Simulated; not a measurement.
## Charge state −1 of H_O in GaBO3 (R-3c)

How does the lattice of GaBO3 (R-3c) respond to H_O at charge −1, and which states lie at the filling edge? The model is a cell of 80 host atoms with 1 O taken out and 1 H put in.

Program: an electronic-structure code. Level of theory: plane-wave PAW DFT, PBEsol; relaxation and single points of a defect supercell at fixed charge in a uniform background. Results are calculated unless marked as measured.

## Step 1: The starting structure

The cell holds 80 atoms: 16 Ga, 16 B, 47 O and 1 H. Cell: a = 10.832 Å, b = 10.832 Å, c = 10.832 Å, α = 50.1°, β = 50.1°, γ = 50.1°. It derives from GaBO3 (space group R-3c). Nearest the centre at fractional (0.625, 0.474, 0.276): H46 at 0.00 Å, B63 at 1.38 Å, Ga72 at 1.99 Å, Ga41 at 1.99 Å, O77 at 2.39 Å, O25 at 2.39 Å, O68 at 2.75 Å, O28 at 2.75 Å. The cell carries charge −1.

The host's dielectric constants go in as inputs: (3.90, 3.90, 3.48) for the electrons alone, (10.39, 10.39, 11.08) with the ions, from a response run on this crystal (DFPT, PBEsol) at that run's own cell.

The cell's shortest repeat is 9.2 Å.

## Step 2: Geometry, PBEsol

Each atom starts 0.05 Å or so off its site in a random direction: a symmetric start keeps its symmetry, and would miss off-centre moves and Jahn–Teller distortions. Forces are taken at the zone centre alone. The cell holds 1 electron more than the neutral one, with a uniform background that keeps it neutral on the whole.

qm1.relax_smeared/input.yaml

```yaml
crystal:
  lattice:
    - [4.58490462, 2.64709591, 9.44984534]
    - [-4.58490462, 2.64709591, 9.44984534]
    - [0.0, -5.29419183, 9.44984534]
  atoms:
    - { symbol: Ga, position: [0.25, 0.25, 0.25] }
    - { symbol: Ga, position: [0.0, 0.0, 0.0] }
    - { symbol: B, position: [0.125, 0.125, 0.125] }
    - { symbol: B, position: [0.375, 0.375, 0.375] }
    - { symbol: O, position: [0.47446154, 0.27553846, 0.125] }
    - { symbol: O, position: [0.125, 0.47446154, 0.27553846] }
    - { symbol: O, position: [0.27553846, 0.125, 0.47446154] }
    - { symbol: O, position: [0.375, 0.02553846, 0.22446154] }
    - { symbol: O, position: [0.22446154, 0.375, 0.02553846] }
    - { symbol: O, position: [0.02553846, 0.22446154, 0.375] }
    - { symbol: Ga, position: [0.25, 0.25, 0.75] }
    - { symbol: Ga, position: [0.0, 0.0, 0.5] }
    - { symbol: B, position: [0.125, 0.125, 0.625] }
    - { symbol: B, position: [0.375, 0.375, 0.875] }
    - { symbol: O, position: [0.47446154, 0.27553846, 0.625] }
    - { symbol: O, position: [0.125, 0.47446154, 0.77553846] }
    - { symbol: O, position: [0.27553846, 0.125, 0.97446154] }
    - { symbol: O, position: [0.375, 0.02553846, 0.72446154] }
    - { symbol: O, position: [0.22446154, 0.375, 0.52553846] }
    - { symbol: O, position: [0.02553846, 0.22446154, 0.875] }
    - { symbol: Ga, position: [0.25, 0.75, 0.25] }
    - { symbol: Ga, position: [0.0, 0.5, 0.0] }
    - { symbol: B, position: [0.125, 0.625, 0.125] }
    - { symbol: B, position: [0.375, 0.875, 0.375] }
    - { symbol: O, position: [0.47446154, 0.77553846, 0.125] }
    - { symbol: O, position: [0.125, 0.97446154, 0.27553846] }
    - { symbol: O, position: [0.27553846, 0.625, 0.47446154] }
    - { symbol: O, position: [0.375, 0.52553846, 0.22446154] }
    - { symbol: O, position: [0.22446154, 0.875, 0.02553846] }
    - { symbol: O, position: [0.02553846, 0.72446154, 0.375] }
    - { symbol: Ga, position: [0.25, 0.75, 0.75] }
    - { symbol: Ga, position: [0.0, 0.5, 0.5] }
    - { symbol: B, position: [0.125, 0.625, 0.625] }
    - { symbol: B, position: [0.375, 0.875, 0.875] }
    - { symbol: O, position: [0.47446154, 0.77553846, 0.625] }
    - { symbol: O, position: [0.125, 0.97446154, 0.77553846] }
    - { symbol: O, position: [0.27553846, 0.625, 0.97446154] }
    - { symbol: O, position: [0.375, 0.52553846, 0.72446154] }
    - { symbol: O, position: [0.22446154, 0.875, 0.52553846] }
    - { symbol: O, position: [0.02553846, 0.72446154, 0.875] }
    - { symbol: Ga, position: [0.75, 0.25, 0.25] }
    - { symbol: Ga, position: [0.5, 0.0, 0.0] }
    - { symbol: B, position: [0.625, 0.125, 0.125] }
    - { symbol: B, position: [0.875, 0.375, 0.375] }
    - { symbol: O, position: [0.97446154, 0.27553846, 0.125] }
    - { symbol: H, position: [0.625, 0.47446154, 0.27553846] }
    - { symbol: O, position: [0.77553846, 0.125, 0.47446154] }
    - { symbol: O, position: [0.875, 0.02553846, 0.22446154] }
    - { symbol: O, position: [0.72446154, 0.375, 0.02553846] }
    - { symbol: O, position: [0.52553846, 0.22446154, 0.375] }
    - { symbol: Ga, position: [0.75, 0.25, 0.75] }
    - { symbol: Ga, position: [0.5, 0.0, 0.5] }
    - { symbol: B, position: [0.625, 0.125, 0.625] }
    - { symbol: B, position: [0.875, 0.375, 0.875] }
    - { symbol: O, position: [0.97446154, 0.27553846, 0.625] }
    - { symbol: O, position: [0.625, 0.47446154, 0.77553846] }
    - { symbol: O, position: [0.77553846, 0.125, 0.97446154] }
    - { symbol: O, position: [0.875, 0.02553846, 0.72446154] }
    - { symbol: O, position: [0.72446154, 0.375, 0.52553846] }
    - { symbol: O, position: [0.52553846, 0.22446154, 0.875] }
    - { symbol: Ga, position: [0.75, 0.75, 0.25] }
    - { symbol: Ga, position: [0.5, 0.5, 0.0] }
    - { symbol: B, position: [0.625, 0.625, 0.125] }
    - { symbol: B, position: [0.875, 0.875, 0.375] }
    - { symbol: O, position: [0.97446154, 0.77553846, 0.125] }
    - { symbol: O, position: [0.625, 0.97446154, 0.27553846] }
    - { symbol: O, position: [0.77553846, 0.625, 0.47446154] }
    - { symbol: O, position: [0.875, 0.52553846, 0.22446154] }
    - { symbol: O, position: [0.72446154, 0.875, 0.02553846] }
    - { symbol: O, position: [0.52553846, 0.72446154, 0.375] }
    - { symbol: Ga, position: [0.75, 0.75, 0.75] }
    - { symbol: Ga, position: [0.5, 0.5, 0.5] }
    - { symbol: B, position: [0.625, 0.625, 0.625] }
    - { symbol: B, position: [0.875, 0.875, 0.875] }
    - { symbol: O, position: [0.97446154, 0.77553846, 0.625] }
    - { symbol: O, position: [0.625, 0.97446154, 0.77553846] }
    - { symbol: O, position: [0.77553846, 0.625, 0.97446154] }
    - { symbol: O, position: [0.875, 0.52553846, 0.72446154] }
    - { symbol: O, position: [0.72446154, 0.875, 0.52553846] }
    - { symbol: O, position: [0.52553846, 0.72446154, 0.875] }
  host:
    repeats: [2, 2, 2]
    atoms:
      - { symbol: Ga, position: [0.5, 0.5, 0.5] }
      - { symbol: Ga, position: [0.0, 0.0, 0.0] }
      # ... 8 more atoms of the perfect host
total_charge: -1
basis:
  ecutwfc: 420
  xc_grid: 2
hamiltonian:
  xc: pbesol
kpoints:
  mp_grid: { grid: [1, 1, 1] }
scf:
  occupations: { method: fermi_dirac, width: 0.01 }
  max_iter: 60
output:
  forces: true
  charged_corrections:
    epsilon: [3.9, 3.9, 3.48]
    static_epsilon: [10.39, 10.39, 11.08]
    defect_position: [0.625, 0.474462, 0.275538]
relax:
  f_tol: 0.01
  max_steps: 80
  random_displacement: { amplitude: 0.05, seed: 3139 }
checkpoint:
  write: "../qm1.relax_smeared.run"
  compress: false
  write_wavefunctions: true
  write_every: 100000
```

The run is started by

```bash
$ dft run input.yaml --threads 4 --pin off --max-ram 7536MiB --backend cpu --events-out ev --progress --plain --runs-dir out
```

Numbers of over 12 decimals in the logs are rounded to 6 here.

The log of the run:

```text
[... repeated set-up lines and file paths are left out, and long positions are rounded to six places ...]
Engine: dft, aarch64-unknown-linux-gnu
Pseudopotentials: kind: paw
Pseudopotential: Ga, paw, valence charge 13, recommended cutoff 420 eV (normal), Ga.paw
Pseudopotential: B, paw, valence charge 3, recommended cutoff 420 eV (normal), B.paw
Pseudopotential: O, paw, valence charge 6, recommended cutoff 420 eV (normal), O.paw
Pseudopotential: H, paw, valence charge 1, recommended cutoff 420 eV (normal), H.paw
Functional definition: PBEsol
  exchange = pbesol_x
  correlation = pbesol_c
Crystal: 80 atoms, lattice volume = 688.139 Å³
Basis set: ecut = 420 eV, 13447 PW (Γ), exchange–correlation on 150×150×150 points (8 copies of the dense FFT grid, shifted against one another)
Bands: 350, of which v1, the nominal top of the filled ones, is band 270 counted from 1 (269 counted from 0)
Symmetry: 1 space group operations
k-points: 1
Non-local potential: Ga, projectors of the file, l = 0: 2, l = 1: 2, l = 2: 3, l = 3: 1
Non-local potential: B, projectors of the file, l = 0: 2, l = 1: 2, l = 2: 1
Non-local potential: O, projectors of the file, l = 0: 2, l = 1: 2, l = 2: 1
Non-local potential: H, projectors of the file, l = 0: 2, l = 1: 1
PAW form: soft (Blöchl's): semilocal exchange-correlation on the pseudo side does not see the compensation charge
PAW frozen core: Ga, regenerated for the run's functional, and the local potential with it (the file was generated under x = pbe(κ = 0.804, μ = 0.219515), c = pbe(β = 0.066725))
PAW frozen core: B, regenerated for the run's functional, and the local potential with it (the file was generated under x = pbe(κ = 0.804, μ = 0.219515), c = pbe(β = 0.066725))
PAW frozen core: O, regenerated for the run's functional, and the local potential with it (the file was generated under x = pbe(κ = 0.804, μ = 0.219515), c = pbe(β = 0.066725))
PAW one-centre angular grid: Ga, 590 points (default); XC on 64 Gauss nodes
PAW one-centre angular grid: B, 110 points (default); XC on 64 Gauss nodes
PAW one-centre angular grid: O, 110 points (default); XC on 64 Gauss nodes
PAW one-centre angular grid: H, 110 points (default); XC on 64 Gauss nodes
Initial density: superposition of atomic densities (neutral atoms scaled as one to the charged cell's electrons: chi_scale 0, normalization atom), corrected by the library's trained network
Initial wavefunctions: pseudopotential atomic-orbital guess
Functional: x = pbesol(κ = 0.804, μ = 0.123457), c = pbesol(β = 0.046)
SCF iter   1: F=—  HF=-88744.385498 eV  |F-HF|=—  |Δ(HF+E_count)|=         —  Δρ=2.42e-2  dr2=4.95e0  ethr=1.77e-3  ⟨swp⟩=6.0  Hψ=1370  notcnv=0  defer=21
preconditioner: auto → Resta (q_TF=auto, 2.620 Å⁻¹)  ε∞=4.4  [insulator: Δε(μ)=0.129 eV  Ē_g=17.950 eV  σ=0.010 eV  W_gap=1.00  n_scr=210 (ndim 8)  ℏωp=32.9 eV  f_vac=0.000  D(μ)=0.64/eV (n_scr^D=0)  ε∞_Penn≈4.4]
SCF iter   2: F=—  HF=-88743.731951 eV  |F-HF|=—  |Δ(HF+E_count)|=   6.54e-1  Δρ=9.37e-3  dr2=8.35e-1  ethr=9.17e-4  ⟨swp⟩=2.0  Hψ=408  notcnv=0  defer=74
SCF iter   3: F=—  HF=-88743.571678 eV  |F-HF|=—  |Δ(HF+E_count)|=   1.60e-1  Δρ=4.80e-3  dr2=1.97e-1  ethr=1.55e-4  ⟨swp⟩=2.0  Hψ=481  notcnv=0  defer=74
SCF iter   4: F=—  HF=-88743.571724 eV  |F-HF|=—  |Δ(HF+E_count)|=   4.60e-5  Δρ=7.62e-3  dr2=1.21e0  ethr=3.64e-5  ⟨swp⟩=4.0  Hψ=508  notcnv=0  defer=74  recentre
SCF iter   5: F=—  HF=-88743.544249 eV  |F-HF|=—  |Δ(HF+E_count)|=   2.75e-2  Δρ=2.38e-3  dr2=8.92e-2  ethr=3.64e-5  ⟨swp⟩=2.0  Hψ=458  notcnv=0  defer=74
SCF iter   6: F=—  HF=-88743.536959 eV  |F-HF|=—  |Δ(HF+E_count)|=   7.29e-3  Δρ=1.15e-3  dr2=2.46e-2  ethr=1.65e-5  ⟨swp⟩=2.0  Hψ=283  notcnv=0  defer=74
SCF iter   7: F=—  HF=-88743.535566 eV  |F-HF|=—  |Δ(HF+E_count)|=   1.39e-3  Δρ=4.10e-4  dr2=3.16e-3  ethr=4.55e-6  ⟨swp⟩=2.0  Hψ=279  notcnv=0  defer=74
SCF iter   8: F=—  HF=-88743.535463 eV  |F-HF|=—  |Δ(HF+E_count)|=   1.04e-4  Δρ=2.56e-4  dr2=1.22e-3  ethr=5.84e-7  ⟨swp⟩=2.0  Hψ=500  notcnv=0  defer=74
SCF iter   9: F=—  HF=-88743.536598 eV  |F-HF|=—  |Δ(HF+E_count)|=   1.14e-3  Δρ=9.12e-5  dr2=1.79e-4  ethr=2.26e-7  ⟨swp⟩=1.0  Hψ=350  notcnv=0  defer=74
SCF iter  10: F=—  HF=-88743.536589 eV  |F-HF|=—  |Δ(HF+E_count)|=   9.57e-6  Δρ=1.84e-5  dr2=4.79e-6  ethr=3.31e-8  ⟨swp⟩=2.0  Hψ=498  notcnv=0  defer=74
SCF iter  11: F=-88743.536588 eV  HF=-88743.536588 eV  |F-HF|=7.07e-7  |Δ(HF+E_count)|=   2.63e-7  Δρ=6.92e-6  dr2=8.20e-7  ethr=4.63e-10  ⟨swp⟩=3.0  Hψ=876  notcnv=0
SCF 1 converged in 11 iterations: F = -88743.536588 eV  dr2 = 8.20e-7
  greatest PAW one-centre occupation: 0.998 electrons in one spin orbital (limit 2), on the Ga atom at site 70 (counted from 0), in its partial waves of l = 2
relax step   1: F+E_penalty+E_count = -88743.53658756 eV  Δ(F+E_penalty+E_count) = +0.000e0 eV  max|allowed force component| = 3.381e0 eV/Å  Δτ_max = 0.0000 Å  (11 SCF iters, dr2 threshold 2.50e-6 eV, accepted)
[... the SCF cycles and remarks between the steps are left out from here to the last step ...]
relax step   2: F+E_penalty+E_count = -88745.54407554 eV  Δ(F+E_penalty+E_count) = -2.007e0 eV  max|allowed force component| = 1.550e0 eV/Å  Δτ_max = 0.1929 Å  (6 SCF iters, dr2 threshold 1.00e-4 eV, accepted)
relax step   3: F+E_penalty+E_count = -88746.05026636 eV  Δ(F+E_penalty+E_count) = -5.062e-1 eV  max|allowed force component| = 8.349e-1 eV/Å  Δτ_max = 0.2000 Å  (6 SCF iters, dr2 threshold 1.00e-4 eV, accepted)
relax step   4: F+E_penalty+E_count = -88746.27979170 eV  Δ(F+E_penalty+E_count) = -2.295e-1 eV  max|allowed force component| = 5.480e-1 eV/Å  Δτ_max = 0.1227 Å  (6 SCF iters, dr2 threshold 1.00e-4 eV, accepted)
relax step   5: F+E_penalty+E_count = -88746.10763304 eV  Δ(F+E_penalty+E_count) = +1.722e-1 eV  max|allowed force component| = 8.950e-1 eV/Å  Δτ_max = 0.1084 Å  (6 SCF iters, dr2 threshold 8.72e-5 eV, rejected (line search))
relax step   6: F+E_penalty+E_count = -88746.32095105 eV  Δ(F+E_penalty+E_count) = -4.116e-2 eV  max|allowed force component| = 5.407e-2 eV/Å  Δτ_max = 0.0542 Å  (9 SCF iters, accepted)
relax step   7: F+E_penalty+E_count = -88746.32511274 eV  Δ(F+E_penalty+E_count) = -4.162e-3 eV  max|allowed force component| = 4.616e-2 eV/Å  Δτ_max = 0.0425 Å  (7 SCF iters, dr2 threshold 1.83e-7 eV, accepted)
relax step   8: F+E_penalty+E_count = -88746.32873081 eV  Δ(F+E_penalty+E_count) = -3.618e-3 eV  max|allowed force component| = 7.582e-2 eV/Å  Δτ_max = 0.0405 Å  (7 SCF iters, dr2 threshold 1.33e-7 eV, accepted)
[...]
relax step  13: F+E_penalty+E_count = -88746.59711026 eV  Δ(F+E_penalty+E_count) = -7.701e-2 eV  max|allowed force component| = 1.441e0 eV/Å  Δτ_max = 0.1870 Å  (6 SCF iters, dr2 threshold 1.00e-4 eV, accepted)
relax step  14: F+E_penalty+E_count = -88746.74215133 eV  Δ(F+E_penalty+E_count) = -1.450e-1 eV  max|allowed force component| = 1.070e0 eV/Å  Δτ_max = 0.1312 Å  (6 SCF iters, dr2 threshold 1.00e-4 eV, accepted)
relax step  15: F+E_penalty+E_count = -88746.83233453 eV  Δ(F+E_penalty+E_count) = -9.018e-2 eV  max|allowed force component| = 2.923e-1 eV/Å  Δτ_max = 0.0771 Å  (6 SCF iters, dr2 threshold 1.00e-4 eV, accepted)
relax step  16: F+E_penalty+E_count = -88746.85140336 eV  Δ(F+E_penalty+E_count) = -1.907e-2 eV  max|allowed force component| = 2.049e-1 eV/Å  Δτ_max = 0.0300 Å  (6 SCF iters, dr2 threshold 6.37e-6 eV, accepted)
relax step  17: F+E_penalty+E_count = -88746.85918407 eV  Δ(F+E_penalty+E_count) = -7.781e-3 eV  max|allowed force component| = 8.046e-2 eV/Å  Δτ_max = 0.0134 Å  (6 SCF iters, dr2 threshold 3.13e-6 eV, accepted)
relax step  18: F+E_penalty+E_count = -88746.86085834 eV  Δ(F+E_penalty+E_count) = -1.674e-3 eV  max|allowed force component| = 6.454e-2 eV/Å  Δτ_max = 0.0148 Å  (6 SCF iters, dr2 threshold 9.99e-7 eV, accepted)
relax step  19: F+E_penalty+E_count = -88746.86223504 eV  Δ(F+E_penalty+E_count) = -1.377e-3 eV  max|allowed force component| = 4.742e-2 eV/Å  Δτ_max = 0.0186 Å  (6 SCF iters, dr2 threshold 6.42e-7 eV, accepted)
relax step  20: F+E_penalty+E_count = -88746.86372886 eV  Δ(F+E_penalty+E_count) = -1.494e-3 eV  max|allowed force component| = 3.154e-2 eV/Å  Δτ_max = 0.0371 Å  (6 SCF iters, dr2 threshold 1.21e-6 eV, accepted)
relax step  21: F+E_penalty+E_count = -88746.86437187 eV  Δ(F+E_penalty+E_count) = -6.430e-4 eV  max|allowed force component| = 2.134e-2 eV/Å  Δτ_max = 0.0199 Å  (6 SCF iters, dr2 threshold 4.40e-7 eV, accepted)
relax step  22: F+E_penalty+E_count = -88746.86458537 eV  Δ(F+E_penalty+E_count) = -2.135e-4 eV  max|allowed force component| = 1.459e-2 eV/Å  Δτ_max = 0.0149 Å  (6 SCF iters, dr2 threshold 2.01e-7 eV, accepted)
relax step  23: F+E_penalty+E_count = -88746.86463432 eV  Δ(F+E_penalty+E_count) = -4.895e-5 eV  max|allowed force component| = 1.109e-2 eV/Å  Δτ_max = 0.0031 Å  (6 SCF iters, accepted)
SCF iter   1: F=—  HF=-88746.863561 eV  |F-HF|=—  |Δ(HF+E_count)|=         —  Δρ=1.74e-4  dr2=1.13e-4  ethr=3.00e-7  ⟨swp⟩=4.0  Hψ=844  notcnv=0  defer=76
SCF iter   2: F=—  HF=-88746.863522 eV  |F-HF|=—  |Δ(HF+E_count)|=   3.91e-5  Δρ=9.15e-5  dr2=3.35e-5  ethr=2.09e-8  ⟨swp⟩=2.0  Hψ=404  notcnv=0  defer=76
SCF iter   3: F=—  HF=-88746.864673 eV  |F-HF|=—  |Δ(HF+E_count)|=   1.15e-3  Δρ=9.22e-6  dr2=4.93e-7  ethr=6.20e-9  ⟨swp⟩=2.0  Hψ=497  notcnv=0  defer=76
SCF iter   4: F=—  HF=-88746.864673 eV  |F-HF|=—  |Δ(HF+E_count)|=   9.58e-8  Δρ=4.43e-6  dr2=1.09e-7  ethr=9.13e-11  ⟨swp⟩=3.0  Hψ=519  notcnv=0  defer=76
iter 5 did not close the SCF: its close was put off for the readings that it lacked (scf_convergence_deferred on its scf_iter line)
SCF iter   5: F=-88746.864673 eV  HF=-88746.864673 eV  |F-HF|=5.37e-9  |Δ(HF+E_count)|=   8.18e-8  Δρ=1.07e-6  dr2=1.23e-8  ethr=2.03e-11  ⟨swp⟩=2.0  Hψ=497  notcnv=0  defer=76
SCF iter   6: F=-88746.864673 eV  HF=-88746.864673 eV  |F-HF|=1.05e-9  |Δ(HF+E_count)|=  4.07e-10  Δρ=3.98e-7  dr2=1.99e-9  ethr=2.29e-12  ⟨swp⟩=2.0  Hψ=852  notcnv=0
SCF 24 converged in 6 iterations: F = -88746.864673 eV  dr2 = 1.99e-9
relax step  24: F+E_penalty+E_count = -88746.86467251 eV  Δ(F+E_penalty+E_count) = -3.818e-5 eV  max|allowed force component| = 6.503e-3 eV/Å  Δτ_max = 0.0052 Å  (6 SCF iters, accepted)
NSCF: frozen V_eff on 1 k-points
the band table was solved once a step of the walk had ended and its energy, with any forces and stress, was formed, with the checks that follow a solve (1291 applications of the Hamiltonian). They found nothing against the state; [...]
SCF converged after 6 iterations
Free energy (F): -88746.864673 eV
Harris-Foulkes:  -88746.864673 eV  (|F-HF|=1.05e-9)
Internal energy: -88746.864673 eV  (E = F + TS)
E sigma→0 (E₀):  -88746.864673 eV
Fermi energy:    10.920720 eV
--- Per-component energies (eV) ---
  E_band       = -592.915966
  E_kinetic    = 10964.720319
  E_local      = -44272.282288  (includes V_loc(G=0)·N_el)
  E_nonlocal   = 9438.678429
  E_hartree    = 18910.981806
  E_xc         = -5011.288916
  E_vxc        = -5914.835665  (∫ρ·V_xc dr)
  E_paw        = -39764.570734  (= ΣΔE_a)
  E_vpaw       = -8631.276068  (= ΣTr[D̂ρ^β])
  E_aug_tail   = 0.115260  (compensation charges beyond the density's cutoff)
  E_ewald      = -39028.920099
  E_core_change = 15.701552  (= ΣΔE_core)
  E_smearing   = -0.000000  (= −TS)
  E_closure    = -0.000000  (closes the sum)
  E_deformation_potential = -16.979374  (in the stress; not in F)
  Σ components = -88746.864673   (vs F -88746.864673, Δ=0.00e0)
--- Forces (eV/Å), atoms counted from 1 ---
  atom   1  Ga    -0.00118904     0.00019363     0.00134951
  atom   2  Ga    -0.00004283     0.00019052    -0.00031435
  [... 22 atoms left out ...]
  atom  25  O     -0.00394457    -0.00198453    -0.00391229
  [... 1 atom left out ...]
  atom  27  O     -0.00070625     0.00029075     0.00048465
  atom  28  O     -0.00182156     0.00093391     0.00125018
  [... 12 atoms left out ...]
  atom  41  Ga    -0.00200790    -0.00167764     0.00439269
  [... 3 atoms left out ...]
  atom  45  O      0.00073493    -0.00071338    -0.00075075
  atom  46  H     -0.00316002     0.00276701     0.00650358
  [... 16 atoms left out ...]
  atom  63  B      0.00293837    -0.00365492    -0.00046320
  [... 4 atoms left out ...]
  atom  68  O     -0.00029363    -0.00050081     0.00125335
  [... 3 atoms left out ...]
  atom  72  Ga     0.00317027     0.00062386    -0.00269929
  [... 4 atoms left out ...]
  atom  77  O     -0.00091323    -0.00050462    -0.00327422
  [... 3 atoms left out ...]
  max |Σ_I F_I| component: 3.77e-5 eV/Å
--- Charged-cell corrections in eV (Makov–Payne, q = -1.000 e, ε = [10.390, 10.390, 11.080]) ---
  F (periodic)     = -88746.864673  (uncorrected; the corrections below are reported, never added to it)
  E_corr1          = +0.220341  (monopole, q²α_M/2ε̄L, of the cell on which ε is isotropic)
  F Makov-Payne    = -88746.644332  (F + E_corr1; no measured alignment; for a localised charge, not one spread in a band: unchecked)
  no potential alignment in this run, which stands beside a crystal: run the host's input off dft write-host-input, and read the two finished runs by dft place-levels (neither reads a slab, a wire or a sheet, whose cell leaves a vacuum)
--- Band table (eV) ---
  k-point 0: bands = ["-12.4667", "-11.8348", "-11.7657", "-11.5761", [... 342 left out ...] "20.2743", "20.5282", "20.5928", "20.7984"]
--- Relaxed structure (24 steps of the walk, 23 accepted, 0 SCFs on fresh bases) ---
  F+E_penalty+E_count = -88746.86467251 eV   max|allowed force component| = 6.503e-3 eV/Å
  atoms:
    - { symbol: Ga, position: [0.251862, 0.254137, 0.243564] }
    - { symbol: Ga, position: [0.003213, -0.000225, -0.003962] }
    [... 22 atoms left out ...]
    - { symbol: O, position: [0.470541, 0.766958, 0.135507] }
    [... 1 atom left out ...]
    - { symbol: O, position: [0.267734, 0.629082, 0.473583] }
    - { symbol: O, position: [0.370909, 0.523337, 0.225621] }
    [... 12 atoms left out ...]
    - { symbol: Ga, position: [0.751916, 0.244279, 0.243235] }
    [... 3 atoms left out ...]
    - { symbol: O, position: [0.970888, 0.276811, 0.125518] }
    - { symbol: H, position: [0.613499, 0.462608, 0.206960] }
    [... 16 atoms left out ...]
    - { symbol: B, position: [0.619619, 0.604134, 0.161702] }
    [... 4 atoms left out ...]
    - { symbol: O, position: [0.880665, 0.526234, 0.226843] }
    [... 3 atoms left out ...]
    - { symbol: Ga, position: [0.526596, 0.518286, 0.453475] }
    [... 4 atoms left out ...]
    - { symbol: O, position: [0.772169, 0.618551, 0.998099] }
    [... 3 atoms left out ...]
```

Run time: 2.2 min. Hardware: 4 threads of Arm Neoverse V2, shared host; peak memory 1.3 GiB; 8 min of CPU time.

(Part 1 of 2 ends here.)

[Logs are printed without paths, hosts, clocks, repeated set-up lines and the standing remarks that a program may print on its own settings, such as how far it seeks lower states.]

[Hosts, paths, dates, database ids (printed as entryN), source tags and the programs' standing remarks are cut or masked in the printed files.]

[A defect's name tells the site on which it was built; relaxed atoms can leave that site.]

[For some hosts the program warned that the k-mesh of the response run may be too coarse for force constants and the static dielectric constant; such warnings are not shown here.]
